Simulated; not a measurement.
# LiH (Fm-3m): thermal expansion from first principles, part 2 of 4

Wanted: α(T), C_P(T) and B(T) of LiH in the quasi-harmonic approximation.

Measurements to reproduce:
- heat capacity C_P per formula unit 28.1 J/mol/K and bulk modulus 33.7 GPa near room temperature (given in “High-Throughput Prediction of Finite-Temperature Properties using the Quasi-Harmonic Approximation”, 2016, arXiv:1603.06924)

DFT LDA, scalar-relativistic, plane waves, PAW.

So far. Step 2 (A first coarse run): The start is under -4.1 GPa at this level and looks like an insulator or semiconductor on this mesh.

The database entry behind the starting cell differs from later determinations by our own check (the deuteride, about 0.2 % short), so it need not match the best structure at ambient conditions.

## Step 4: A second relaxation

The relaxation is run once more from where the first one ended, as the script does after a large change of volume or of the gap, with mesh and occupations reviewed.

Contents of input.yaml:

```yaml
crystal:
  lattice:
    - [0.0, 1.9552887003, 1.9552887003]
    - [1.9552887003, 0.0, 1.9552887003]
    - [1.9552887003, 1.9552887003, 0.0]
  atoms:
    - { symbol: Li, position: [0.0, 0.0, 0.0] }
    - { symbol: H, position: [0.5, 0.5, 0.5] }
kpoints:
  mp_grid: { grid: [10, 10, 10] }
hamiltonian:
  xc: lda
scf:
  occupations: { method: gaussian, width: 0.02 }
output:
  forces: true
  stress: true
  eigenvalues: true
  write_density: true
  write_potential: true
  elf: true
  volumetric_format: npy
relax:
  adjacent_minimum: "off"
  f_tol: 0.005
  max_steps: 80
  cell: { stress_tol: 0.05 }
```

Run with:

```
dft run input.yaml --threads 4 --pin off --max-ram 16384MiB --backend cpu --events-out ev --progress --plain --runs-dir out
```

Numbers of over 12 decimals in the logs are rounded to 6 here.

Log:

```text
[...]
Crystal: 2 atoms, lattice volume = 14.951 Å³
Basis set: ecut = 420 eV, 283 PW (Γ)
Bands: 6, of which v1, the nominal top of the filled ones, is band 2 counted from 1 (1 counted from 0)
Symmetry: 48 space group operations
[...]
k-points: 47 of 1000
[...]
SCF iter   1: F=—  HF=-218.224410 eV  |F-HF|=—  |Δ(HF+E_count)|=         —  Δρ=1.27e-2  dr2=1.48e-2  ethr=1.77e-3  ⟨swp⟩=4.3  Hψ=2274  notcnv=0
[...]
SCF iter   6: F=-218.214454 eV  HF=-218.214454 eV  |F-HF|=2.56e-13  |Δ(HF+E_count)|=  1.29e-11  Δρ=8.46e-8  dr2=4.07e-13  ethr=2.29e-11  ⟨swp⟩=3.1  Hψ=937  notcnv=0
SCF 1 converged in 6 iterations: F = -218.214454 eV  dr2 = 4.07e-13
[...]
relax step   1: F+E_penalty+E_count = -218.21445413 eV  Δ(F+E_penalty+E_count) = +0.000e0 eV  max|allowed force component| = 4.643e-31 eV/Å  Δτ_max = 0.0000 Å  P = -0.050 GPa  Ω = 14.951 Å³  (6 SCF iters, accepted)
[...]
SCF iter   1: F=—  HF=-218.214456 eV  |F-HF|=—  |Δ(HF+E_count)|=         —  Δρ=1.07e-7  dr2=6.65e-13  ethr=8.43e-8  ⟨swp⟩=2.6  Hψ=3050  notcnv=0
eigensolver tolerance schedule: the retry pair's looser diagonalisation over-reported the residual by 5068322.58 of it (diagonalisation noise at an unbounded share of the residual, at the tolerance the schedule requests for it); recorded, not acted on — ethr = c·dr2/N_el stays at c = 1.0e-1
[...]
SCF iter   2: F=—  HF=-218.214454 eV  |F-HF|=—  |Δ(HF+E_count)|=   1.38e-6  Δρ=4.53e-8  dr2=9.67e-14  ethr=1.00e-12  ⟨swp⟩=5.0  Hψ=1096  notcnv=0
SCF iter   3: F=-218.214454 eV  HF=-218.214454 eV  |F-HF|=5.68e-14  |Δ(HF+E_count)|=  5.68e-14  Δρ=2.75e-8  dr2=3.71e-14  ethr=1.00e-12  ⟨swp⟩=2.0  Hψ=799  notcnv=0
SCF 2 converged in 3 iterations: F = -218.214454 eV  dr2 = 3.71e-14
relax step   2: F+E_penalty+E_count = -218.21445413 eV  Δ(F+E_penalty+E_count) = +2.842e-14 eV  max|allowed force component| = 5.752e-31 eV/Å  Δτ_max = 0.0000 Å  P = -0.050 GPa  Ω = 14.951 Å³  stress off target by 4.97e-2 GPa  SCF on the basis re-selected at this cell (its energy is not comparable with the rows above)  (3 SCF iters)
[...]
SCF converged after 3 iterations
Free energy (F): -218.214454 eV
[...]
Internal energy: -218.214454 eV  (E = F + TS)
E sigma→0 (E₀):  -218.214454 eV
Fermi energy:    2.406086 eV
[...]
--- Stress (GPa, compression-positive) ---
       -0.049704       0.000000      -0.000000
        0.000000      -0.049704      -0.000000
       -0.000000      -0.000000      -0.049704
  P = ⅓ Tr σ = -0.0497 GPa (-0.497 kbar)
--- Band table (eV; the first three rows and the last of 47) ---
[...]
--- Relaxed structure (1 steps of the walk, 1 accepted, 1 SCFs on fresh bases) ---
[...]
cell:  # Å, volume = 14.9507 Å³
    - [0.0, 1.9552887003, 1.9552887003]
    - [1.9552887003, 0.0, 1.9552887003]
    - [1.9552887003, 1.9552887003, 0.0]
  atoms:
    - { symbol: Li, position: [0.0, 0.0, 0.0] }
    - { symbol: H, position: [0.5, 0.5, 0.5] }
```

Elapsed: 0.36 s, on 4 threads of Arm Neoverse V2, shared host; peak memory 0.25 GiB.

Little changed from the start: no atom moved by 0.005 Å and no cell edge by 0.1 %.

ELF in the ac plane of the conventional cell at fractional y = 0.000, with atoms of Li and H within 0.2 Å of it. It is the smooth field of the valence electrons, not physical close to the nuclei.

Ten even steps from '_' (0.51 × 1e-1) to '@' (9.99 × 1e-1), each cell a mean:
```
@@**__..##@@@@@@@@@@++__--%%
--..__..**@@@@@@@@%%==____--
______..--**##%%##++::______
++++--................::==++
@@@@##--______..____..++%%@@
@@@@@@++__..**##==__..##@@@@
@@@@@@++__--@@@@##....%%@@@@
@@@@@@++__--%%@@**__..##@@@@
@@@@%%==____----..__..**@@@@
%%##++::____________..--**##
........::==++++++--........
..____..++%%@@@@@@##--______
##==__..##@@@@@@@@@@++__..**
@@##....%%@@@@@@@@@@++__--@@
```
Columns run along a (3.9 Å), rows up along c (3.9 Å), edges of the conventional cell, whose origin can differ from the input's. Atoms in or near the plane, at fractional coordinates: Li at (0.00, 0.00), Li at (0.50, 0.50), H at (0.50, 0.00), H at (0.00, 0.50).

Electrostatic potential energy in the ac plane of the conventional cell at fractional y = 0.000, with atoms of Li and H within 0.2 Å of it. With pseudopotentials it is smooth inside the atoms' cores, unlike the true potential.

Ten even steps from '0' (-36 eV) to '9' (4 eV), each cell a mean:
```
13699841699852
46899988999975
88999999999998
99999999999999
99999866789999
47998632479996
04998410269981
16998521369984
89999754689998
99999988899999
99999999999999
67899999999986
24799964799863
02699810499841
```
Columns run along a (3.9 Å; values clipped at the 3rd and 97th percentile), rows up along c (3.9 Å), edges of the conventional cell, whose origin can differ from the input's. Atoms in or near the plane, at fractional coordinates: Li at (0.00, 0.00), Li at (0.50, 0.50), H at (0.50, 0.00), H at (0.00, 0.50).

Valence density in the ac plane of the conventional cell at fractional y = 0.000, with atoms of Li and H within 0.2 Å of it. It is the smooth field of the valence electrons, not physical close to the nuclei.

Ten steps, logarithmic in the rise over the least value, from '0' (0.1 e/Å³) to '9' (7.9 e/Å³), each cell a mean:
```
97302355421058
64001233320025
10000122110000
11000001000001
32100033200122
54210478620134
65311699831235
54210589730235
33200256400123
21100001000012
10000011100000
32001223210003
86201345421047
98312356531169
```
Columns run along a (3.9 Å), rows up along c (3.9 Å), edges of the conventional cell, whose origin can differ from the input's. Atoms in or near the plane, at fractional coordinates: Li at (0.00, 0.00), Li at (0.50, 0.50), H at (0.50, 0.00), H at (0.00, 0.50).

## Step 5: Tight relaxation

The relaxation is repeated with tighter thresholds on force and stress, since phonons are sensitive to what is left; a change of mesh or smearing in the input moves the cell too.

input.yaml, the sections that differ from step 4:

```yaml
kpoints:
  mp_grid: { grid: [12, 12, 12] }
scf:
  occupations: { method: fixed }
relax:
  adjacent_minimum: "off"
  f_tol: 0.001
  max_steps: 60
  cell: { stress_tol: 0.01 }
# crystal, hamiltonian, output: as in step 4
```

Log:

```text
[...]
Crystal: 2 atoms, lattice volume = 14.951 Å³
Basis set: ecut = 420 eV, 283 PW (Γ)
Bands: 6, of which v1, the nominal top of the filled ones, is band 2 counted from 1 (1 counted from 0)
Symmetry: 48 space group operations
[...]
k-points: 72 of 1728
[...]
SCF iter   1: F=—  HF=-218.224441 eV  |F-HF|=—  |Δ(HF+E_count)|=         —  Δρ=1.28e-2  dr2=1.50e-2  ethr=1.77e-3  ⟨swp⟩=3.4  Hψ=2885  notcnv=0  defer=122
[...]
SCF iter   6: F=-218.214480 eV  HF=-218.214480 eV  |F-HF|=8.53e-14  |Δ(HF+E_count)|=  7.25e-11  Δρ=1.10e-7  dr2=6.74e-13  ethr=1.21e-11  ⟨swp⟩=4.1  Hψ=2319  notcnv=0
SCF 1 converged in 6 iterations: F = -218.214480 eV  dr2 = 6.74e-13
[...]
relax step   1: F+E_penalty+E_count = -218.21448045 eV  Δ(F+E_penalty+E_count) = +0.000e0 eV  max|allowed force component| = 5.105e-31 eV/Å  Δτ_max = 0.0000 Å  P = -0.052 GPa  Ω = 14.951 Å³  (6 SCF iters, accepted)
Crystal: 2 atoms, lattice volume = 14.939 Å³
[...]
SCF iter   3: F=-218.214492 eV  HF=-218.214492 eV  |F-HF|=1.03e-10  |Δ(HF+E_count)|=   1.47e-8  Δρ=1.48e-6  dr2=1.32e-10  ethr=1.68e-10  ⟨swp⟩=6.0  Hψ=2012  notcnv=0
SCF 2 converged in 3 iterations: F = -218.214492 eV  dr2 = 1.32e-10
relax step   2: F+E_penalty+E_count = -218.21449218 eV  Δ(F+E_penalty+E_count) = -1.173e-5 eV  max|allowed force component| = 4.550e-31 eV/Å  Δτ_max = 0.0000 Å  P = -0.018 GPa  Ω = 14.939 Å³  energy of the carried Pulay correction = +9.045e-6 eV  (3 SCF iters, dr2 threshold 6.73e-9 eV, accepted)
Crystal: 2 atoms, lattice volume = 14.932 Å³
[...]
SCF iter   3: F=-218.214498 eV  HF=-218.214498 eV  |F-HF|=5.31e-11  |Δ(HF+E_count)|=   4.15e-9  Δρ=9.59e-7  dr2=5.47e-11  ethr=2.11e-11  ⟨swp⟩=4.3  Hψ=1897  notcnv=0
SCF 3 converged in 3 iterations: F = -218.214498 eV  dr2 = 5.47e-11
relax step   3: F+E_penalty+E_count = -218.21449752 eV  Δ(F+E_penalty+E_count) = -5.341e-6 eV  max|allowed force component| = 7.724e-31 eV/Å  Δτ_max = 0.0000 Å  P = +0.000 GPa  Ω = 14.932 Å³  energy of the carried Pulay correction = +1.400e-5 eV  (3 SCF iters, dr2 threshold 8.45e-10 eV, accepted)
[...]
SCF iter   4: F=-218.214487 eV  HF=-218.214487 eV  |F-HF|=0.00e0  |Δ(HF+E_count)|=  4.26e-13  Δρ=2.89e-8  dr2=1.07e-13  ethr=1.00e-12  ⟨swp⟩=4.1  Hψ=1773  notcnv=0
SCF 4 converged in 4 iterations: F = -218.214487 eV  dr2 = 1.07e-13
relax step   4: F+E_penalty+E_count = -218.21448657 eV  Δ(F+E_penalty+E_count) = +1.095e-5 eV  max|allowed force component| = 2.301e-30 eV/Å  Δτ_max = 0.0000 Å  P = -0.001 GPa  Ω = 14.932 Å³  stress off target by 6.43e-4 GPa  SCF on the basis re-selected at this cell (its energy is not comparable with the rows above)  (4 SCF iters)
[...]
SCF converged after 4 iterations
Free energy (F): -218.214487 eV
[...]
Internal energy: -218.214487 eV  (E = F + TS)
E sigma→0 (E₀):  -218.214487 eV
Fermi energy:    1.142785 eV
[...]
--- Stress (GPa, compression-positive) ---
       -0.000643       0.000000       0.000000
        0.000000      -0.000643       0.000000
        0.000000       0.000000      -0.000643
  P = ⅓ Tr σ = -0.0006 GPa (-0.006 kbar)
--- Band table (eV; the first three rows and the last of 72) ---
[...]
--- Relaxed structure (3 steps of the walk, 3 accepted, 1 SCFs on fresh bases) ---
[...]
cell:  # Å, volume = 14.9318 Å³
    - [0, 1.954464, 1.954464]
    - [1.954464, 0, 1.954464]
    - [1.954464, 1.954464, 0]
  atoms:
    - { symbol: Li, position: [0, 0, 0] }
    - { symbol: H, position: [0.500000, 0.500000, 0.500000] }
```

Wall time 0.71 s (4 threads); peak memory 0.26 GiB.

Little changed from the start: no atom moved by 0.005 Å and no cell edge by 0.1 %.

Numbers from this step:

```
pressure          : -6.43e-4 GPa
gap on the k-mesh : 2.540 eV
volume per atom   : 7.466 Å³
```

Electrostatic potential energy in the ac plane of the conventional cell at fractional y = 0.000, with atoms of Li and H within 0.2 Å of it. With pseudopotentials it is smooth inside the atoms' cores, unlike the true potential.

Ten even steps from '_' (-36 eV) to '@' (4 eV), each cell a mean:
```
..--**@@@@%%==..**@@@@%%++::
==**%%@@@@@@%%%%@@@@@@@@##++
%%%%@@@@@@@@@@@@@@@@@@@@@@%%
@@@@@@@@@@@@@@@@@@@@@@@@@@@@
@@@@@@@@@@%%****##%%@@@@@@@@
==##@@@@%%**--::==##@@@@@@**
__==@@@@%%==..__::**@@@@%%..
..**@@@@%%++::..--**@@@@%%==
%%@@@@@@@@##++==**%%@@@@@@%%
@@@@@@@@@@@@%%%%%%@@@@@@@@@@
@@@@@@@@@@@@@@@@@@@@@@@@@@@@
**##%%@@@@@@@@@@@@@@@@@@%%**
::==##@@@@@@**==##@@@@%%**--
__::**@@@@%%..__==@@@@%%==..
```
Columns run along a (3.9 Å; values clipped at the 3rd and 97th percentile), rows up along c (3.9 Å), edges of the conventional cell, whose origin can differ from the input's. Atoms in or near the plane, at fractional coordinates: Li at (0.00, 0.00), Li at (0.50, 0.50), H at (0.50, 0.00), H at (0.00, 0.50).

Valence density in the ac plane of the conventional cell at fractional y = 0.000, with atoms of Li and H within 0.2 Å of it. It is the smooth field of the valence electrons, not physical close to the nuclei.

Values in e/Å³, 14 rows by 14 columns, each cell a mean:
```
5.6 2.4 0.3 0.1 0.2 0.4 0.9 1.1 0.7 0.3 0.2 0.1 0.9 3.9
1.3 0.5 0.1 0.1 0.2 0.3 0.4 0.5 0.4 0.2 0.1 0.1 0.2 0.9
0.1 0.1 0.1 0.1 0.1 0.2 0.2 0.2 0.2 0.1 0.1 0.1 0.1 0.1
0.2 0.1 0.1 0.1 0.1 0.1 0.1 0.1 0.1 0.1 0.1 0.1 0.1 0.2
0.4 0.3 0.2 0.1 0.1 0.1 0.3 0.5 0.2 0.1 0.1 0.1 0.2 0.3
0.8 0.5 0.3 0.1 0.1 0.5 2.4 3.5 1.5 0.2 0.1 0.2 0.4 0.7
1.5 0.8 0.4 0.2 0.1 1.3 5.6 7.9 3.5 0.5 0.1 0.2 0.5 1.1
1.1 0.7 0.3 0.2 0.1 0.9 3.9 5.6 2.4 0.3 0.1 0.2 0.4 0.9
0.5 0.4 0.2 0.1 0.1 0.2 0.9 1.3 0.5 0.1 0.1 0.2 0.3 0.4
0.2 0.2 0.1 0.1 0.1 0.1 0.1 0.1 0.1 0.1 0.1 0.1 0.2 0.2
0.1 0.1 0.1 0.1 0.1 0.1 0.2 0.2 0.1 0.1 0.1 0.1 0.1 0.1
0.5 0.2 0.1 0.1 0.1 0.2 0.3 0.4 0.3 0.2 0.1 0.1 0.1 0.3
3.5 1.5 0.2 0.1 0.2 0.4 0.7 0.8 0.5 0.3 0.1 0.1 0.5 2.4
7.9 3.5 0.5 0.1 0.2 0.5 1.1 1.5 0.8 0.4 0.2 0.1 1.3 5.6
```
Columns run along a (3.9 Å), rows up along c (3.9 Å), edges of the conventional cell, whose origin can differ from the input's. Atoms in or near the plane, at fractional coordinates: Li at (0.00, 0.00), Li at (0.50, 0.50), H at (0.50, 0.00), H at (0.00, 0.50).

ELF in the ac plane of the conventional cell at fractional y = 0.000, with atoms of Li and H within 0.2 Å of it. It is the smooth field of the valence electrons, not physical close to the nuclei.

Ten even steps from '0' (0.51 × 1e-1) to '9' (9.99 × 1e-1), each cell a mean:
```
96017999995038
31016999984003
00013678752000
55311111111245
99730001001589
99950167401799
99950399711899
99950389601799
99840033101699
87520000001367
11112455531111
10015899973000
74017999995016
97118999995039
```
Columns run along a (3.9 Å), rows up along c (3.9 Å), edges of the conventional cell, whose origin can differ from the input's. Atoms in or near the plane, at fractional coordinates: Li at (0.00, 0.00), Li at (0.50, 0.50), H at (0.50, 0.00), H at (0.00, 0.50).

The residual pressure is -6.4e-4 GPa, small enough for phonons.

## Step 6: Relaxing at another setting

The functional, the potentials or the cutoff change, so the crystal is relaxed again at the new setting.

input.yaml, the sections that differ from step 5:

```yaml
crystal:
  lattice:
    - [0.0, 1.9544637601, 1.9544637601]
    - [1.9544637601, 0.0, 1.9544637601]
    - [1.9544637601, 1.9544637601, 0.0]
  atoms:
    - { symbol: Li, position: [0.0, 0.0, 0.0] }
    - { symbol: H, position: [0.5, 0.5, 0.5] }
output:
  forces: true
  stress: true
  eigenvalues: true
basis:
  ecutwfc: 550.0
# kpoints, hamiltonian, scf, relax: as in step 5
```

Log:

```text
[...]
Crystal: 2 atoms, lattice volume = 14.932 Å³
Basis set: ecut = 550 eV, 411 PW (Γ)
Bands: 6, of which v1, the nominal top of the filled ones, is band 2 counted from 1 (1 counted from 0)
Symmetry: 48 space group operations
[...]
k-points: 72 of 1728
[...]
P = ⅓ Tr σ = -0.0057 GPa (-0.057 kbar)
--- Band table (eV; the first three rows and the last of 72) ---
[...]
--- Relaxed structure (2 steps of the walk, 2 accepted, 1 SCFs on fresh bases) ---
[...]
cell:  # Å, volume = 14.9282 Å³
    - [0, 1.954304, 1.954304]
    - [1.954304, 0, 1.954304]
    - [1.954304, 1.954304, 0]
  atoms:
    - { symbol: Li, position: [0, 0, 0] }
    - { symbol: H, position: [0.500000, 0.500000, 0.500000] }
[key lines of the parts left out:]
SCF converged after 3 iterations
Free energy (F): -218.216052 eV
Fermi energy:    1.143997 eV
```

Elapsed: 0.66 s, on 4 threads; peak memory 0.26 GiB; 2 s of CPU time.

Little changed from the start: no atom moved by 0.005 Å and no cell edge by 0.1 %.

This step gave:

| Item | Value |
| --- | --- |
| pressure | -0.005683 GPa |
| gap on the k-mesh | 2.539 eV |
| volume per atom | 7.464 Å³ |

The residual pressure is -0.0057 GPa, small enough for phonons.

[end of part 2 of 4]

[Logs are printed without paths, hosts, clocks, repeated set-up lines and the standing remarks that a program may print on its own settings, such as how far it seeks lower states.]

[Hosts, paths, dates, database ids (printed as entryN), source tags and the programs' standing remarks are cut or masked in the printed files.]

[A step with changed settings may run another functional than the one named; its input shows which.]
